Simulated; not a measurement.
**Collinear magnetic orders of FeCo (Wairauite)**

Wanted: the moments of FeCo (Wairauite) and the energy of each order that was tried.

Main program and level: unnamed code; PBEsol; plane-wave spin-polarised DFT, collinear, default PAW files, self-consistent single point.

Report form: the programs' logs are mostly left out.

**1. Set-up**

The structure is cubic, space group Pm-3m (No. 221). Conventional cell: a = 2.857 Å, b = 2.857 Å, c = 2.857 Å, α = 90.00°, β = 90.00°, γ = 90.00°. Nearest to Fe lie 8 Co at 2.47 Å. Co has 8 Fe at 2.47 Å nearest. Farther neighbours are not listed.

**2. Run 1 (ferro ++)**

The density is converged from the given moments; the state reached depends on that start.

All moments start parallel, the simplest order.

Contents of input.yaml:

```yaml
crystal:
  lattice:
    - [2.857, 0.0, 0.0]
    - [0.0, 2.857, 0.0]
    - [0.0, 0.0, 2.857]
  atoms:
    - { symbol: Fe, position: [0.5, 0.5, 0.5], spin: 2.8 }
    - { symbol: Co, position: [0.0, 0.0, 0.0], spin: 2.0 }
magnetization:
  spin_polarized: true
kpoints:
  mp_grid: { grid: [14, 14, 14] }
hamiltonian:
  xc: pbesol
scf:
  occupations: { method: fermi_dirac, width: 0.1 }
  lower_state_search: "off"
checkpoint:
  write: ground.run
  compress: false
  write_wavefunctions: false
  write_every: 100000
```

Launch:

```sh
$ dft run input.yaml --threads 4 --pin off --max-ram 8192MiB --backend cpu --events-out ev --progress --plain --runs-dir out
```

Wall time 3 s (4 threads of Arm Neoverse V1, shared host); peak memory 0.38 GiB; 11 s of CPU time.

Site moment by atom:

```
atom  site moment (μB)
 Fe1              2.80
 Co2              1.82
```

The run ends ferromagnetic, with moments up to 2.80 μB.

**3. Order 2, typed as ferri +−**

Now an order with opposed moments, at the same cutoff and smearing.

input.yaml, the sections that differ from step 2:

```yaml
crystal:
  lattice:
    - [2.857, 0.0, 0.0]
    - [0.0, 2.857, 0.0]
    - [0.0, 0.0, 2.857]
  atoms:
    - { symbol: Fe, position: [0.5, 0.5, 0.5], spin: 2.8 }
    - { symbol: Co, position: [0.0, 0.0, 0.0], spin: -2.0 }
output:
  write_density: true
  write_potential: true
  elf: true
  volumetric_format: npy
# magnetization, kpoints, hamiltonian, scf, checkpoint: as in step 2
```

The job ended after 5.1 s (4 threads; peak memory 0.39 GiB; 19 s of CPU time).

Site moment by atom:

```
atom  site moment (μB)
 Fe1              2.80
 Co2              1.82
```

The run ends ferromagnetic, with moments up to 2.80 μB; some typed moments turned over.

Spin density in the ac plane at fractional y = 0.000, with atoms of Co within 0.2 Å of it.

Ten even steps from '_' (0.0 e/Å³) to '@' (8.1 e/Å³):
```
**==..____________________..==
::..________________________..
______________________________
______________________________
______________________________
______________________________
______________________________
______________________________
______________________________
______________________________
______________________________
______________________________
::..________________________..
**==..____________________..==
@@**::____________________::**
```
Columns run along a (2.9 Å), rows up along c (2.9 Å). Atoms in or near the plane, at fractional coordinates: Co at (0.00, 0.00).

Valence density in the ac plane at fractional y = 0.000, with atoms of Co within 0.2 Å of it. It is the smooth field of the valence electrons, not physical close to the nuclei.

Values in e/Å³, 15 rows by 15 columns:
```
40 29 12  4  1  0  0  0  0  0  0  1  4 12 29
15 12  6  2  1  0  0  0  0  0  0  1  2  6 12
 4  4  2  1  1  0  0  0  0  0  0  1  1  2  4
 1  1  1  1  0  0  0  0  0  0  0  0  1  1  1
 0  0  0  0  0  0  0  0  0  0  0  0  0  0  0
 0  0  0  0  0  0  0  0  0  0  0  0  0  0  0
 0  0  0  0  0  0  0  0  0  0  0  0  0  0  0
 0  0  0  0  0  0  0  0  0  0  0  0  0  0  0
 0  0  0  0  0  0  0  0  0  0  0  0  0  0  0
 0  0  0  0  0  0  0  0  0  0  0  0  0  0  0
 1  1  1  1  0  0  0  0  0  0  0  0  1  1  1
 4  4  2  1  1  0  0  0  0  0  0  1  1  2  4
15 12  6  2  1  0  0  0  0  0  0  1  2  6 12
40 29 12  4  1  0  0  0  0  0  0  1  4 12 29
57 40 15  4  1  0  0  0  0  0  0  1  4 15 40
```
Columns run along a (2.9 Å), rows up along c (2.9 Å). Atoms in or near the plane, at fractional coordinates: Co at (0.00, 0.00).

ELF in the ac plane at fractional y = 0.000, with atoms of Co within 0.2 Å of it. It is the smooth field of the valence electrons, not physical close to the nuclei.

Values, 15 rows by 15 columns:
```
0.97 0.94 0.76 0.39 0.17 0.13 0.21 0.33 0.33 0.21 0.13 0.17 0.39 0.76 0.94
0.83 0.76 0.53 0.29 0.17 0.15 0.25 0.35 0.35 0.25 0.15 0.17 0.29 0.53 0.76
0.44 0.39 0.29 0.20 0.17 0.21 0.31 0.37 0.37 0.31 0.21 0.17 0.20 0.29 0.39
0.18 0.17 0.17 0.17 0.20 0.28 0.35 0.37 0.37 0.35 0.28 0.20 0.17 0.17 0.17
0.12 0.13 0.15 0.21 0.28 0.33 0.35 0.35 0.35 0.35 0.33 0.28 0.21 0.15 0.13
0.19 0.21 0.25 0.31 0.35 0.35 0.34 0.33 0.33 0.34 0.35 0.35 0.31 0.25 0.21
0.32 0.33 0.35 0.37 0.37 0.35 0.33 0.31 0.31 0.33 0.35 0.37 0.37 0.35 0.33
0.32 0.33 0.35 0.37 0.37 0.35 0.33 0.31 0.31 0.33 0.35 0.37 0.37 0.35 0.33
0.19 0.21 0.25 0.31 0.35 0.35 0.34 0.33 0.33 0.34 0.35 0.35 0.31 0.25 0.21
0.12 0.13 0.15 0.21 0.28 0.33 0.35 0.35 0.35 0.35 0.33 0.28 0.21 0.15 0.13
0.18 0.17 0.17 0.17 0.20 0.28 0.35 0.37 0.37 0.35 0.28 0.20 0.17 0.17 0.17
0.44 0.39 0.29 0.20 0.17 0.21 0.31 0.37 0.37 0.31 0.21 0.17 0.20 0.29 0.39
0.83 0.76 0.53 0.29 0.17 0.15 0.25 0.35 0.35 0.25 0.15 0.17 0.29 0.53 0.76
0.97 0.94 0.76 0.39 0.17 0.13 0.21 0.33 0.33 0.21 0.13 0.17 0.39 0.76 0.94
0.99 0.97 0.83 0.44 0.18 0.12 0.19 0.32 0.32 0.19 0.12 0.18 0.44 0.83 0.97
```
Columns run along a (2.9 Å), rows up along c (2.9 Å). Atoms in or near the plane, at fractional coordinates: Co at (0.00, 0.00).

**4. Run 3 (antiferro q=(1/2,1/2,1/2) +−+−)**

Wavevectors q are in fractions of the reciprocal vectors of the first cell as typed.

The cell is doubled to 4 atoms to hold this order.

input.yaml, the sections that differ from step 3:

```yaml
crystal:
  lattice:
    - [5.714, 0.0, 0.0]
    - [2.857, 2.857, 0.0]
    - [2.857, 0.0, 2.857]
  atoms:
    - { symbol: Fe, position: [0.75, 0.5, 0.5], spin: 2.8 }
    - { symbol: Fe, position: [0.25, 0.5, 0.5], spin: -2.8 }
    - { symbol: Co, position: [0.0, 0.0, 0.0], spin: 2.0 }
    - { symbol: Co, position: [0.5, 0.0, 0.0], spin: -2.0 }
kpoints:
  mp_grid: { grid: [7, 14, 14] }
# magnetization, hamiltonian, scf, checkpoint: as in step 3
# output: removed
```

Run time: 9.3 s. Hardware: 4 threads; peak memory 0.44 GiB; 36 s of CPU time.

Site moment by atom:

| atom | site moment (μB) |
| --- | --- |
| Fe1 | 2.79 |
| Fe2 | -2.79 |
| Co3 | 0.00 |
| Co4 | 0.00 |

The run ends antiferromagnetic, with moments up to 2.79 μB; some typed moments fell under 0.15 μB, 216 meV an atom above the first run in free energy.

**5. Start 4: antiferro q=(0,0,1/2) +−+−**

A self-consistent run from these starting moments shows which magnetic state they lead to.

This order needs a doubled cell of 4 atoms.

This run holds the same structure in another cell (a 5.714 → 2.857 Å, b 4.040 → 2.857 Å, c 4.040 → 5.714 Å, α 60.0 → 90.0°, β 45.0 → 90.0°, γ 45.0 → 90.0°).

input.yaml, the sections that differ from step 4:

```yaml
crystal:
  lattice:
    - [2.857, 0.0, 0.0]
    - [0.0, 2.857, 0.0]
    - [0.0, 0.0, 5.714]
  atoms:
    - { symbol: Fe, position: [0.5, 0.5, 0.25], spin: 2.8 }
    - { symbol: Fe, position: [0.5, 0.5, 0.75], spin: -2.8 }
    - { symbol: Co, position: [0.0, 0.0, 0.0], spin: 2.0 }
    - { symbol: Co, position: [0.0, 0.0, 0.5], spin: -2.0 }
kpoints:
  mp_grid: { grid: [14, 14, 7] }
# magnetization, hamiltonian, scf, checkpoint: as in step 4
```

It took 14 s on 4 threads; peak memory 0.6 GiB.

The run ends antiferromagnetic, with moments up to 2.80 μB, 225 meV an atom above the first run in free energy.

**6. Start 5: antiferro q=(0,1/2,1/2) +−+−**

The cell is doubled to 4 atoms to hold this order.

This run holds the same structure in another cell (b 2.857 → 5.714 Å, c 5.714 → 4.040 Å, α 90.0 → 45.0°).

input.yaml, the sections that differ from step 5:

```yaml
crystal:
  lattice:
    - [2.857, 0.0, 0.0]
    - [0.0, 5.714, 0.0]
    - [0.0, 2.857, 2.857]
  atoms:
    - { symbol: Fe, position: [0.5, 0.0, 0.5], spin: 2.8 }
    - { symbol: Fe, position: [0.5, 0.5, 0.5], spin: -2.8 }
    - { symbol: Co, position: [0.0, 0.0, 0.0], spin: 2.0 }
    - { symbol: Co, position: [0.0, 0.5, 0.0], spin: -2.0 }
kpoints:
  mp_grid: { grid: [14, 7, 14] }
# magnetization, hamiltonian, scf, checkpoint: as in step 5
```

It took 21 s on 4 threads; peak memory 0.86 GiB.

The run ends antiferromagnetic, with moments up to 2.69 μB, 268 meV an atom above the first run in free energy.

**7. The states side by side**

Lowest of the starts tried; no proof of the ground state; «order kept» is no where a typed moment turned over or fell under 0.15 μB. Ranking, by row:

| typed order | final state | order kept | energy over the lowest (meV an atom) | energy (meV a magnetic atom) | largest moment (μB) | net moment (μB a cell) | atoms |
| --- | --- | --- | --- | --- | --- | --- | --- |
| ferri +- | ferromagnetic | no | 0 | 0 | 2.795 | 4.523 | 2 |
| ferro ++ | ferromagnetic | yes | 0 | 0 | 2.795 | 4.523 | 2 |
| antiferro q=(1/2,1/2,1/2) +-+- | antiferromagnetic | no | 216.3 | 216.3 | 2.793 | 0 | 4 |
| antiferro q=(0,0,1/2) +-+- | antiferromagnetic | yes | 225.2 | 225.2 | 2.795 | 0 | 4 |
| antiferro q=(0,1/2,1/2) +-+- | antiferromagnetic | yes | 267.7 | 267.7 | 2.687 | 0 | 4 |

**8. Results**

| Property | Result |
| --- | --- |
| lowest state found | ferromagnetic (typed ferri +−) |
| largest site moment in that state | 2.80 μB |
| net moment a cell in that state | 4.52 μB |
| next state | antiferromagnetic, 216 meV a magnetic atom higher |

**Reading.** Of the runs that finished, the ferromagnetic state from the start «ferri +−» lies lowest, with moments up to 2.80 μB, 216 meV a magnetic atom below the next, an antiferromagnetic state. 2 of 5 starts lost or turned typed moments, so their energies belong to the state reached, not the one typed.

To bear in mind: Only free energies at a smearing of 0.1 eV are compared; with states at the Fermi level the differences shift at zero width. Only 4 distinct collinear end states were compared; further patterns, canted and longer-period orders are not in the ranking. The cell is a database entry; whether it is the phase that this substance takes at low temperature was not checked, so the results belong to this structure alone. The program's own search for lower states was off in the run that this rests on.

[Logs and program files are shortened in this print: banners, set-up blocks, solver, clock and traceback lines can be left out without a mark of their own.]

[Logs are printed without paths, hosts, clocks, repeated set-up lines and the standing remarks that a program may print on its own settings, such as how far it seeks lower states.]

[Hosts, paths, dates, database ids (printed as entryN), source tags and the programs' standing remarks are cut or masked in the printed files.]

[Where a cell is said to come from a database of computed structures, the database is the Materials Project.]
